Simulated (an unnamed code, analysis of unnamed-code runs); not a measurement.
# V_Sc in monolayer ScCl3: energy, spin and levels, part 3 of 3

We look for the structure, spin, formation energy and gap states of neutral V_Sc in monolayer ScCl3. Model: a cell of 32 host atoms with 1 Sc taken out.

unnamed code; plane-wave PAW DFT, PBE; supercells relaxed in a periodic cell with vacuum, the primitive cell and the final single points with the Coulomb interaction cut along the normal.

So far. Step 4 (Band edges against the vacuum level): The band edges were searched for over the zone, on the density of this mesh. The valence top lies 8.21 eV and the conduction bottom 4.29 eV below the vacuum level: a gap of 3.92 eV. Step 5 (Relaxing the neutral defect): With the common shift of the atoms taken out, the largest displacement is 0.33 Å, and the sheet with its defect is 0.14 Å thicker than the perfect one.

**6. Energies and states on the vacuum scale**

Level of this step: plane-wave PAW DFT, PBE, Coulomb cut-off along the normal; single point of a defect in a monolayer on the structure relaxed with PBE (unnamed code).

Single points with the cut-off give energies without the images along the normal, and levels against the vacuum; the images in the plane remain.

The cell differs from the one that the last finished run ended in (c 17.000 → 33.000 Å).

Input file q0_M1.point.pbe/input.yaml:

```yaml
crystal:
  lattice:
    - [12.97238876, 0.0, 0.0]
    - [-6.48619438, 11.23441821, 0.0]
    - [0.0, 0.0, 33.0]
  atoms:
    - { symbol: Sc, position: [-0.00093173, 0.0027196, 0.499995] }
    - { symbol: Sc, position: [0.32541304, 0.1498146, 0.49989381] }
[... 2 atom lines left out ...]
    - { symbol: Cl, position: [0.36251245, 0.33070186, 0.46481639] }
    - { symbol: Cl, position: [0.36211654, 0.53193915, 0.53432119] }
[... 13 atom lines left out ...]
    - { symbol: Cl, position: [0.67006948, 0.53249071, 0.46488515] }
[... 3 atom lines left out ...]
    - { symbol: Cl, position: [0.46868761, 0.3305348, 0.535154] }
[... 1 atom line left out ...]
    - { symbol: Cl, position: [0.46841373, 0.63896381, 0.46410452] }
[... 3 atom lines left out ...]
    - { symbol: Cl, position: [0.66975232, 0.63866069, 0.53513279] }
    - { symbol: Cl, position: [0.47962711, 0.8371908, 0.54376126] }
  periodic: [true, true, false]
basis:
  ecutwfc: 420
  xc_grid: 2
hamiltonian:
  xc: pbe
kpoints:
  mp_grid: { grid: [1, 1, 1] }
magnetization:
  spin_polarized: true
  initial_magnetization: 1
  spin_locking: { lock_magnetization: hard }
scf:
  occupations: { method: fixed }
  max_iter: 100
output:
  forces: true
  eigenvalues: true
  eigenstates: { localisation: true }
  populations: true
  band_densities: [{ bands: [v1, v1] }, { bands: [c1, c1] }]
  dos: { e_range: [-4, 4], de: 0.05, method: smearing }
  write_density: true
  write_potential: true
  volumetric_format: npy
checkpoint:
  write: "../q0_M1.point.pbe.run"
  compress: false
  write_wavefunctions: false
  write_every: 100000
```

Started as:

```
$ dft run input.yaml --threads 4 --pin off --max-ram 15073MiB --backend cpu --events-out ev --progress --plain --runs-dir out
```

Numbers of over 12 decimals in the logs are rounded to 6 here.

What it wrote:

```text
[...]
Crystal: 31 atoms, lattice volume = 4809.329 Å³
Basis set: ecut = 420 eV, 94167 PW (Γ), exchange–correlation on 180×180×450 points (8 copies of the dense FFT grid, shifted against one another)
Bands: 154, of which v1, the nominal top of the filled ones, is band 123 counted from 1 (122 counted from 0)
Symmetry: 1 space group operations
[...]
k-points: 1
[...]
Starting moments: Σ|m| = 1 μB on 31 of 31 sites
[...]
SCF iter   1: F=—  HF=-40919.289160 eV  |F-HF|=—  |Δ(HF+E_count)|=         —  Δρ=7.85e-3 (↑7.74e-3 ↓7.85e-3)  dr2=1.61e1  dr2_m=1.15e-1  M=1.000 μB ∫|m|=1.043 μB  β_m=0.30  ethr=3.10e-3  ⟨swp⟩=4.0  Hψ=1106  notcnv=0  defer=50
[...]
SCF iter  40: F=-40915.602859 eV  HF=-40915.602859 eV  |F-HF|=3.49e-10  |Δ(HF+E_count)|=   2.30e-9  Δρ=2.00e-7 (↑1.37e-7 ↓2.00e-7)  dr2=3.36e-9  dr2_m=9.13e-10  M=1.000 μB ∫|m|=3.263 μB  ethr=1.14e-11  ⟨swp⟩=8.0  Hψ=1753  notcnv=0
at 9 of the mixer's solves, the last at iteration 31, it left a direction of its history that read negative out of its fit and stepped the other way along it
SCF 1 converged in 40 iterations: F = -40915.602859 eV  dr2 = 3.36e-9
[...]
SCF converged after 40 iterations
[...]
Magnetization: 1.0000 μB (123.0000 up, 122.0000 down)
Absolute magnetization: 3.2589 μB (∫|ρ↑−ρ↓|, with the PAW one-centre terms)
[...]
Per-site moments (μB) at R_I (Å): [(1.8987056741609217e-5, 1.020098), (-0.0095622, 1.005957), (0.000375927, 1.031340), [... 28 left out ...]
Free energy (F): -40915.602859 eV
[...]
Internal energy: -40915.602859 eV  (E = F + TS)
E sigma→0 (E₀):  -40915.602859 eV
Fermi energy:    -7.810674 (↑ -7.810674, ↓ -7.813203) eV
[...]
--- Forces (eV/Å), atoms counted from 1 ---
  atom   1  Sc    -0.01116105     0.00650581     0.00673347
  atom   2  Sc    -0.00055068     0.00355269     0.00751533
  [... 2 atoms left out ...]
  atom   5  Cl    -0.00033962    -0.00084403    -0.00041566
  atom   6  Cl    -0.00259910     0.00083966    -0.00022636
  atom   7  Cl     0.00066416    -0.00263269    -0.00400741
  [... 2 atoms left out ...]
  atom  10  Sc     0.00094866    -0.00241225     0.00342692
  [... 9 atoms left out ...]
  atom  20  Cl     0.00138782     0.00080042    -0.00158158
  [... 3 atoms left out ...]
  atom  24  Cl     0.00336133     0.00025785     0.00050785
  atom  25  Sc     0.00007806    -0.00274079     0.00588684
  atom  26  Cl    -0.00075157    -0.00074810     0.00082887
  [... 3 atoms left out ...]
  atom  30  Cl     0.00111576     0.00205827    -0.00059893
  [... 1 atom left out ...]
  max |Σ_I F_I| component: 1.62e-5 eV/Å
--- Band table (eV) ---
[...]
--- Löwdin populations: 31 sites ---
  site symbol       q [e]    m [muB]
     0     Sc      9.9644     0.0000
     1     Sc      9.9840    -0.0235
  [... 2 atoms left out ...]
     4     Cl      7.1280     0.5045
     5     Cl      7.1275     0.5047
     6     Cl      7.3084    -0.0002
  [... 2 atoms left out ...]
     9     Sc      9.9839    -0.0235
  [... 9 atoms left out ...]
    19     Cl      7.1282    -0.5030
  [... 3 atoms left out ...]
    23     Cl      7.1281     0.5036
    24     Sc      9.9839     0.0234
    25     Cl      7.1288     0.5033
  [... 3 atoms left out ...]
    29     Cl      7.1282    -0.5033
  [... 1 atom left out ...]
  spilling = 0.003445 (of n_electrons = 245.000000)
--- Band densities, each state counted as filled ---
  window                                       electrons  max residual (eV)  cut levels
  bands: [v1, v1]                    1.000000 + 1.000000             1.9e-4           0
  bands: [c1, c1]                    1.000000 + 1.000000             1.9e-4           0
```

Wall time 2.1 min (4 threads of Arm Neoverse V2, shared host); peak memory 5.1 GiB.

With the cut-off the largest force on the relaxed structure is 0.015 eV/Å, so the structure stays at rest.

States next to the filling edge at the first k-point, on the run's own zero (eigenstates.tsv). The participation number counts the atoms that a state is spread over, of 31; bands count from 0.

```
spin  band  energy (eV)  occupation  participation  largest share on  share
down   116       -8.071        1.00            9.8               Cl5   0.17
down   117       -8.056        1.00           14.6              Cl30   0.11
down   118       -7.999        1.00            9.1              Cl26   0.24
down   119       -7.974        1.00            5.9              Cl24   0.31
down   120       -7.909        1.00            5.4               Cl6   0.29
down   121       -7.813        1.00            3.0              Cl20   0.41
down   122       -6.798        0.00            4.1               Cl5   0.30
down   123       -6.782        0.00            4.1              Cl26   0.30
down   124       -4.242        0.00            5.8              Sc18   0.34
down   125       -4.204        0.00            6.8              Sc17   0.24
down   126       -4.204        0.00            6.8               Sc9   0.26
  up   117       -8.077        1.00           14.1               Cl7   0.11
  up   118       -8.070        1.00            6.0               Cl6   0.28
  up   119       -8.025        1.00            9.5              Cl30   0.18
  up   120       -7.958        1.00            4.1              Cl20   0.35
  up   121       -7.833        1.00            4.7               Cl5   0.26
  up   122       -7.811        1.00            5.3              Cl26   0.25
  up   123       -6.786        0.00            2.2              Cl20   0.48
  up   124       -4.242        0.00            5.8              Sc18   0.34
  up   125       -4.205        0.00            6.8              Sc17   0.25
  up   126       -4.204        0.00            6.8               Sc9   0.24
  up   127       -4.069        0.00            6.8              Sc17   0.28
```

Under PBE at the zone centre alone, the highest filled state is spin up, spread over 5 of 31 atoms, and the lowest empty one, 1.01 eV above it, is spin down, spread over 4 of 31 atoms.

Löwdin populations of the atoms near the centre, and their excess over far atoms of the same element, which can also hold differences between inequivalent host sites (the log counts sites from 0):

```
atom  distance from the centre (Å)  electrons  excess
 Cl6                          2.32      7.128  -0.183
 Cl5                          2.33      7.128  -0.183
Cl24                          2.33      7.128  -0.183
Cl20                          2.34      7.128  -0.183
Cl30                          2.34      7.128  -0.183
Cl26                          2.36      7.129  -0.182
 Sc2                          3.93      9.984   0.021
Sc25                          3.94      9.984   0.021
```

The largest moments in the atoms' spheres: Cl6 0.39, Cl5 0.39, Cl30 -0.39, Cl24 0.39, Cl26 0.39, Cl20 -0.39 μB.

Spin density in the ca plane at fractional y = 0.500, through the centre, with atoms of Cl and Sc within 0.45 Å of it.

Values in e/Å³, 13 rows by 16 columns, each cell a mean:
```
 0.00  0.00  0.00  0.00  0.00  0.00  0.00  0.00  0.00  0.00  0.00  0.00  0.00  0.00  0.00  0.00
 0.00  0.00  0.00  0.00  0.00  0.00  0.00  0.00  0.00  0.00  0.00  0.00  0.00  0.00  0.00  0.00
 0.00  0.00  0.00  0.00  0.00  0.00  0.00  0.00  0.00  0.00  0.00  0.00  0.00  0.00  0.00  0.00
 0.00  0.00  0.00  0.00  0.00 -0.01 -0.08 -0.01  0.00  0.00  0.00  0.00  0.00  0.00  0.00  0.00
 0.00  0.00  0.00  0.00  0.00 -0.02 -0.12 -0.07 -0.01  0.00  0.00  0.00  0.00  0.00  0.00  0.00
 0.00  0.00  0.00  0.00  0.00  0.00  0.00 -0.02  0.00  0.00  0.00  0.00  0.00  0.00  0.00  0.00
 0.00  0.00  0.00  0.00  0.00  0.00  0.00  0.00  0.00  0.00  0.00  0.00  0.00  0.00  0.00  0.00
 0.00  0.00  0.00  0.00  0.00  0.00  0.00  0.00  0.03  0.01  0.00  0.00  0.00  0.00  0.00  0.00
 0.00  0.00  0.00  0.00  0.00  0.00  0.00  0.00  0.05  0.12  0.06  0.00  0.00  0.00  0.00  0.00
 0.00  0.00  0.00  0.00  0.00  0.00  0.00  0.00  0.00  0.03  0.02  0.00  0.00  0.00  0.00  0.00
 0.00  0.00  0.00  0.00  0.00  0.00  0.00  0.00  0.00  0.00  0.00  0.00  0.00  0.00  0.00  0.00
 0.00  0.00  0.00  0.00  0.00  0.00  0.00  0.00  0.00  0.00  0.00  0.00  0.00  0.00  0.00  0.00
 0.00  0.00  0.00  0.00  0.00  0.00  0.00  0.00  0.00  0.00  0.00  0.00  0.00  0.00  0.00  0.00
```
Columns run along c (16.0 Å, from fractional 0.26 to 0.74 of the cell), rows up along a (13.0 Å). Atoms in or near the plane, at fractional coordinates: Cl at (0.46, 0.16), Cl at (0.53, 0.36), Sc at (0.50, 0.00), Cl at (0.46, 0.67), Cl at (0.54, 0.86).

Valence density in the ca plane at fractional y = 0.500, through the centre, with atoms of Cl and Sc within 0.45 Å of it. It is the smooth field of the valence electrons, not physical close to the nuclei.

Ten steps, logarithmic in the rise over the least value, from '0' (0.0 e/Å³) to '9' (6.7 e/Å³), each cell a mean:
```
00000000000000000112689863210000000000000000
00000000000000000111245544442100000000000000
00000000000000000111112356665310000000000000
00000000000000000000012466666310000000000000
00000000000000000000001356665310000000000000
00000000000000000112111123432100000000000000
00000000000000001345431111110000000000000000
00000000000000013566653100000000000000000000
00000000000000013567653111100000000000000000
00000000000000002455532111100000000000000000
00000000000000000122210001100000000000000000
00000000000000000000000000000000000000000000
00000000000000000000000001100000000000000000
00000000000000000011111233321000000000000000
00000000000000000011112466653100000000000000
00000000000000000000113566663100000000000000
00000000000000000000012466652100000000000000
00000000000000001111111233321000000000000000
00000000000000013454321111100000000000000000
00000000000000135666531000000000000000000000
00000000000000136666642101000000000000000000
00000000000000124566432211110000000000000000
00000000000000001233467642110000000000000000
00000000000000000113699963100000000000000000
```
Columns run along c (16.0 Å, from fractional 0.26 to 0.74 of the cell), rows up along a (13.0 Å). Atoms in or near the plane, at fractional coordinates: Cl at (0.46, 0.16), Cl at (0.53, 0.36), Sc at (0.50, 0.00), Cl at (0.46, 0.67), Cl at (0.54, 0.86).

Electrostatic potential energy in the ca plane at fractional y = 0.500, through the centre, with atoms of Cl and Sc within 0.45 Å of it. With pseudopotentials it is smooth inside the atoms' cores, unlike the true potential.

Values in eV, 13 rows by 16 columns, each cell a mean:
```
  0   0   0   0   0   0  -3 -20 -27  -8  -1   0   0   0   0   0
  0   0   0   0   0   0  -1  -4  -8 -31 -13   0   0   0   0   0
  0   0   0   0   0   0  -1  -1  -4 -23  -9   0   0   0   0   0
  0   0   0   0   0  -1  -9 -10  -1  -1   0   0   0   0   0   0
  0   0   0   0   0  -1 -25 -27  -2   0   0   0   0   0   0   0
  0   0   0   0   0   0  -4  -5  -1   0   0   0   0   0   0   0
  0   0   0   0   0   0   0   0   0   0   0   0   0   0   0   0
  0   0   0   0   0   0   0  -1  -5 -13  -1   0   0   0   0   0
  0   0   0   0   0   0   0  -1 -15 -34  -5   0   0   0   0   0
  0   0   0   0   0   0  -2  -2  -3  -6  -1   0   0   0   0   0
  0   0   0   0   0  -3 -29 -15  -2  -1   0   0   0   0   0   0
  0   0   0   0   0  -3 -24 -15  -7  -3  -1   0   0   0   0   0
  0   0   0   0   0  -1  -4 -24 -32  -8  -1   0   0   0   0   0
```
Columns run along c (16.0 Å, from fractional 0.26 to 0.74 of the cell; values clipped at the 3rd and 97th percentile), rows up along a (13.0 Å). Atoms in or near the plane, at fractional coordinates: Cl at (0.46, 0.16), Cl at (0.53, 0.36), Sc at (0.50, 0.00), Cl at (0.46, 0.67), Cl at (0.54, 0.86).

Formation energy from total energies, with Sc (hcp) as references:

```
total moment (μB)  formation energy (eV)
                1                  11.33
```

At the limits that the elements set: 2.63 eV (Cl-rich) and 11.33 eV (Sc-rich); other compounds of these elements are not counted.

**7. What came out**

| Quantity | Value |
| --- | --- |
| valence top of the perfect sheet below vacuum | 8.21 eV |
| gap of the perfect sheet (PBE) | 3.92 eV |
| largest displacement, common shift taken out | 0.33 Å |
| atoms nearest to the centre | Cl 2.32, Cl 2.33, Cl 2.33, Cl 2.34, Cl 2.34, Cl 2.36 Å |
| formation energy, elements as references (PBE) | 11.33 eV |
| moment of the lowest state among those obtained | 1 μB |

What this shows: Under PBE the neutral defect costs 11.33 eV against the perfect sheet and the elements' reference phases, with the moment held at 1 μB, the only one obtained. Limits: the images lie 13.0 Å apart in the plane; semilocal functionals make the gap too small and spread bound carriers; Kohn–Sham levels are not transition levels, and excitons, strong in sheets, are left out; a free-standing sheet, no substrate.

[Logs are printed without paths, hosts, clocks, repeated set-up lines and the standing remarks that a program may print on its own settings, such as how far it seeks lower states.]

[Hosts, paths, dates, database ids (printed as entryN), source tags and the programs' standing remarks are cut or masked in the printed files.]

[Maps of the electrostatic potential energy from the unnamed code leave out the sawtooth potential of an applied field or a dipole correction, so their vacuum need not be flat.]
